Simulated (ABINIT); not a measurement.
# LiH (Fm-3m): G0W0 in ABINIT against the bands in the screening, part 2 of 2

Wanted: the cheapest bands in the screening that holds the gap of LiH (Fm-3m).

ABINIT 10.8.3; PBE and many-body steps on it, plane waves. Known limits of the many-body steps: not at the basis limit.

So far. Step 2 (Screening, 6×6×6 mesh, 10 bands, screening to 130.6 eV): Local fields lower ε∞ by 9 %. Step 3 (10 bands): The gap on the mesh goes from 3.02 eV to 4.78 eV, a correction of +1.76 eV.

The database entry behind the starting cell differs from later determinations by our own check (the deuteride, about 0.2 % short), so it need not match the best structure at ambient conditions.

## 5. 29 bands

This step: G0W0 on PBE, plane waves, norm-conserving pseudopotentials.

Input file run.abi:

```
acell 3*1.0 Angstrom
rprim 
  0.000000000000 2.036750000000 2.036750000000
  2.036750000000 -0.000000000000 2.036750000000
  2.036750000000 2.036750000000 -0.000000000000
ntypat 2
znucl 3 1
natom 2
typat 1 2
xred 
  0.000000000000 0.000000000000 0.000000000000
  0.500000000000 0.500000000000 0.500000000000
pp_dirpath "pseudos"
pseudos "Li.upf, H.upf"
ecut 33
ngkpt 6 6 6
nshiftk 1
shiftk 0 0 0
kptopt 1
chksymbreak 0
istwfk *1
occopt 1
irdwfk 1
optdriver 4
nband 29
gwcalctyp 0
ecutsigx 33
symsigma 1
nkptgw 2
kptgw 
  0.5000000000 0.5000000000 0.0000000000
  0.0000000000 0.0000000000 0.0000000000
bdgw 
  1 5
  1 6
ecuteps 4.8
irdscr 1
ppmodel 1
indata_prefix "in"
outdata_prefix "out"
tmpdata_prefix "tmp"
```

Started as:

```sh
> OMP_NUM_THREADS=1 mpirun -n 4 abinit run.abi > log
```

Log:

```text
.Version 10.8.3 of ABINIT. v10.8.2 released Aug 2026.

 Symmetries : space group Fm -3 m (#225); Bravais cF (face-center cubic)
[... echo of the input left out ...]
== DATASET  1 ==================================================================
-   mpi_nproc: 4, omp_nthreads: 1 (-1 if OMP is not activated)

--- !DatasetInfo
iteration_state: {dtset: 1, }
dimensions: {natom: 2, nkpt: 16, mband: 29, nsppol: 1, nspinor: 1, nspden: 1, mpw: 1056, }
cutoff_energies: {ecut:  33.0, pawecutdg:  -1.0, }
electrons: {nelect:   4.00000000E+00, charge:   0.00000000E+00, occopt:   1.00000000E+00, tsmear:   1.00000000E-02, }

 SIGMA: Calculation of the GW corrections

 Based on a program developped by R.W. Godby, V. Olevano, G. Onida, and L. Reining.
 Incorporated in ABINIT by V. Olevano, G.-M. Rignanese, and M. Torrent.
.Using double precision arithmetic ; gwpc =  8

[... cell and pseudopotentials left out ...]
--------------------------------------------------------------------------------

 ==== K-mesh for the wavefunctions ====
 Number of points in the irreducible wedge :    16
[... list of points left out ...]
 Together with 48 symmetry operations and time-reversal symmetry
 yields   216 points in the full Brillouin Zone.

 ==== Q-mesh for screening function ====
 Number of points in the irreducible wedge :    16
[... list of points left out ...]
 Together with 48 symmetry operations and time-reversal symmetry
 yields   216 points in the full Brillouin Zone.

 vcoul_init : cutoff-mode = AUXILIARY_FUNCTION
 q-points for optical limit:   1
     1)      0.000010    0.000020    0.000030
 setmesh: FFT mesh size selected  =    30x   30x   30
          total number of points  =        27000

 Number of electrons calculated from density =    4.0000; Expected =    4.0000
[...]
number of omega for Sigma on real axis              0
 max omega for Sigma on real axis  [eV]           0.00
 zcut for avoiding poles [eV]                     0.10

 EPSILON^-1 parameters (SCR file):
 dimension of the eps^-1 matrix on file             59
 dimension of the eps^-1 matrix used                59
 number of plane-waves for wavefunctions          1037
 number of bands                                    29
 number of q-points in IBZ                          16
 number of frequencies                               2
 number of real frequencies                          1
 number of imag frequencies                          1

 matrix elements of self-energy operator (all in [eV])

 Perturbative Calculation

--- !SelfEnergy_ee
iteration_state: {dtset: 1, }
kpoint     : [   0.500,    0.500,    0.000, ]
spin       : 1
KS_gap     :    3.022
QP_gap     :    4.827
Delta_QP_KS:    1.804
data: !SigmaeeData |
     Band     E0 <VxcDFT>   SigX SigC(E0)      Z dSigC/dE  Sig(E)    E-E0       E
        1 -44.599 -25.708 -39.768   5.166   0.774  -0.292 -32.591  -6.883 -51.481
        2  -0.348 -11.307 -14.604   1.732   0.772  -0.296 -12.515  -1.207  -1.555
        3   2.674  -7.646  -3.654  -3.255   0.810  -0.234  -7.049   0.597   3.271
[...]
--- !SelfEnergy_ee
iteration_state: {dtset: 1, }
kpoint     : [   0.000,    0.000,    0.000, ]
spin       : 1
KS_gap     :   20.729
QP_gap     :   22.973
Delta_QP_KS:    2.243
data: !SigmaeeData |
     Band     E0 <VxcDFT>   SigX SigC(E0)      Z dSigC/dE  Sig(E)    E-E0       E
[...]
5  17.057  -8.963  -2.437  -5.275   0.695  -0.439  -8.094   0.869  17.926
        6  17.057  -8.963  -2.437  -5.275   0.695  -0.439  -8.094   0.869  17.926

== END DATASET(S) ==============================================================
================================================================================

 -outvars: echo values of variables after computation  --------
           etotal      0.0000000000E+00
            nband          29
             nkpt          16
          spgroup         225
 [... the other variables as echoed above ...]

 Calculation completed.
```

Run time: 3.1 s. Hardware: 4 MPI ranks of Arm Neoverse N1, shared host; peak memory 0.37 GiB.

This step gave:

```
G0W0 gap on the points computed              : 4.826 eV
starting gap on the mesh                     : 3.022 eV
k of the valence top                         : 0.5, 0.5, 0
k of the conduction bottom                   : 0.5, 0.5, 0
Z at the valence top                         : 0.772
Z at the conduction bottom                   : 0.81
least direct G0W0 gap on the computed points : 4.826 eV
```

Against the run before, the gap moves by +0.044 eV.

## 6. Screening, 6×6×6 mesh, 65 bands, screening to 130.6 eV

This step: RPA screening on PBE, plane waves, norm-conserving pseudopotentials.

run.abi, as its differences from that of step 5:

```diff
@@ -23,17 +23,8 @@
 irdwfk 1
-optdriver 4
-nband 29
-gwcalctyp 0
-ecutsigx 33
-symsigma 1
-nkptgw 2
-kptgw 
-  0.5000000000 0.5000000000 0.0000000000
-  0.0000000000 0.0000000000 0.0000000000
-bdgw 
-  1 5
-  1 6
+optdriver 3
+nband 65
 ecuteps 4.8
-irdscr 1
-ppmodel 1
+inclvkb 2
+awtr 1
+symchi 1
 indata_prefix "in"
```

Log:

```text
.Version 10.8.3 of ABINIT. v10.8.2 released Aug 2026.

 Symmetries : space group Fm -3 m (#225); Bravais cF (face-center cubic)
[... echo of the input left out ...]
== DATASET  1 ==================================================================
-   mpi_nproc: 4, omp_nthreads: 1 (-1 if OMP is not activated)

--- !DatasetInfo
iteration_state: {dtset: 1, }
dimensions: {natom: 2, nkpt: 16, mband: 65, nsppol: 1, nspinor: 1, nspden: 1, mpw: 1056, }
cutoff_energies: {ecut:  33.0, pawecutdg:  -1.0, }
[...]
--------------------------------------------------------------------------------
[... chi0 elements left out ...]
 For q-point:  0.000010 0.000020 0.000030
  dielectric constant =   4.1842
  dielectric constant without local fields =   4.5875

  Average fulfillment of the sum rule on Im[epsilon] for q-point    1 :     87.75  [%]
[... wings left out ...]
  q-point number  2        q = ( 0.166667, 0.000000, 0.000000) [r.l.u.]
--------------------------------------------------------------------------------
[... chi0 elements left out ...]
  Average fulfillment of the sum rule on Im[epsilon] for q-point    2 :     95.98  [%]

 [... 14 further q-points ...]
```

Run time: 9.2 s. Hardware: 4 MPI ranks; peak memory 0.43 GiB; 37 s of CPU time.

This step gave:

```yaml
eps_infinity_with_local_fields_on_this_mesh_along_the_program_s_q_direction: 4.184
the_same_without_local_fields: 4.588
plasma_frequency: 18.07 eV
plane_waves_in_the_screening_matrix: 59
```

## 7. 65 bands

This step: G0W0 on PBE, plane waves, norm-conserving pseudopotentials.

run.abi, as its differences from that of step 6:

```diff
@@ -23,8 +23,17 @@
 irdwfk 1
-optdriver 3
-nband 65
+optdriver 4
+nband 29
+gwcalctyp 0
+ecutsigx 33
+symsigma 1
+nkptgw 2
+kptgw 
+  0.5000000000 0.5000000000 0.0000000000
+  0.0000000000 0.0000000000 0.0000000000
+bdgw 
+  1 5
+  1 6
 ecuteps 4.8
-inclvkb 2
-awtr 1
-symchi 1
+irdscr 1
+ppmodel 1
 indata_prefix "in"
```

Log:

```text
.Version 10.8.3 of ABINIT. v10.8.2 released Aug 2026.

 Symmetries : space group Fm -3 m (#225); Bravais cF (face-center cubic)
[... echo of the input left out ...]
== DATASET  1 ==================================================================
-   mpi_nproc: 4, omp_nthreads: 1 (-1 if OMP is not activated)

--- !DatasetInfo
iteration_state: {dtset: 1, }
dimensions: {natom: 2, nkpt: 16, mband: 29, nsppol: 1, nspinor: 1, nspden: 1, mpw: 1056, }
cutoff_energies: {ecut:  33.0, pawecutdg:  -1.0, }
[...]
Band     E0 <VxcDFT>   SigX SigC(E0)      Z dSigC/dE  Sig(E)    E-E0       E
[...]
5  17.057  -8.963  -2.437  -5.294   0.695  -0.438  -8.106   0.857  17.914
        6  17.057  -8.963  -2.437  -5.294   0.695  -0.438  -8.106   0.857  17.914

== END DATASET(S) ==============================================================
================================================================================

 -outvars: echo values of variables after computation  --------
           etotal      0.0000000000E+00
            nband          29
             nkpt          16
          spgroup         225
 [... the other variables as echoed above ...]

 Calculation completed.
```

Elapsed: 3.1 s, on 4 MPI ranks; peak memory 0.37 GiB.

Numbers from this step:

| Item | Value |
| --- | --- |
| G0W0 gap on the points computed | 4.838 eV |
| starting gap on the mesh | 3.022 eV |
| k of the valence top | 0.5, 0.5, 0 |
| k of the conduction bottom | 0.5, 0.5, 0 |
| least direct G0W0 gap on the computed points | 4.838 eV |

Against the run before, the gap moves by +0.012 eV.

## 8. The runs together

Times are wall times on 4 MPI ranks of Arm Neoverse N1, shared host, good to a factor of about two. A run's time includes the screening step that it read.

```
     run   mesh  bands  screening cutoff (eV)  DFT gap (eV)  gap on the mesh (eV)  direct (eV)  ε∞ used   time
10 bands  6×6×6     29                  130.6         3.022                 4.782        4.782     4.16  6.2 s
29 bands  6×6×6     29                  130.6         3.022                 4.826        4.826     4.18  8.3 s
65 bands  6×6×6     29                  130.6         3.022                 4.838        4.838     4.18   12 s
```

## 9. Outcome

| Item | Value |
| --- | --- |
| 10 bands | 4.782 eV |
| 29 bands | 4.826 eV |
| 65 bands | 4.838 eV |
| known limits | not at the basis limit |

What this shows: The setting moved: bands in the screening. From 10 bands to 65 bands the gap moves by +0.06 eV. The last step still moves it by +0.012 eV. Bands and screening cutoff are coupled, so a series along one setting does not show full convergence. Bands and cutoff are finite, so the gap is not at the basis limit. The miss can reach some tenths of an eV and take either sign; the mesh is an error of its own. In the G0W0 runs levels were corrected at 2 k points alone, so a gap called «on the mesh» is the least over those, and an edge elsewhere would be missed.

[Paths, hosts, dates, memory and timing lines, banners, echoed tables and standing remarks are left out of the program output.]

[Logs are printed without paths, hosts, clocks, repeated set-up lines and the standing remarks that a program may print on its own settings, such as how far it seeks lower states.]

[Runs of the session that timed out or met a known fault of the program may be left out.]

[Hosts, paths, dates, database ids (printed as entryN), source tags and the programs' standing remarks are cut or masked in the printed files.]

[G0W0 gaps are taken among the corrected bands and points alone; a level outside them can change the order at an edge.]

[Where the unnamed code stands beside ABINIT at settings called matched, ABINIT's density can come from a denser mesh and the files from another edition; pairs whose starting gaps differed by over 0.03 eV were left out, so agreement reads better than it is.]
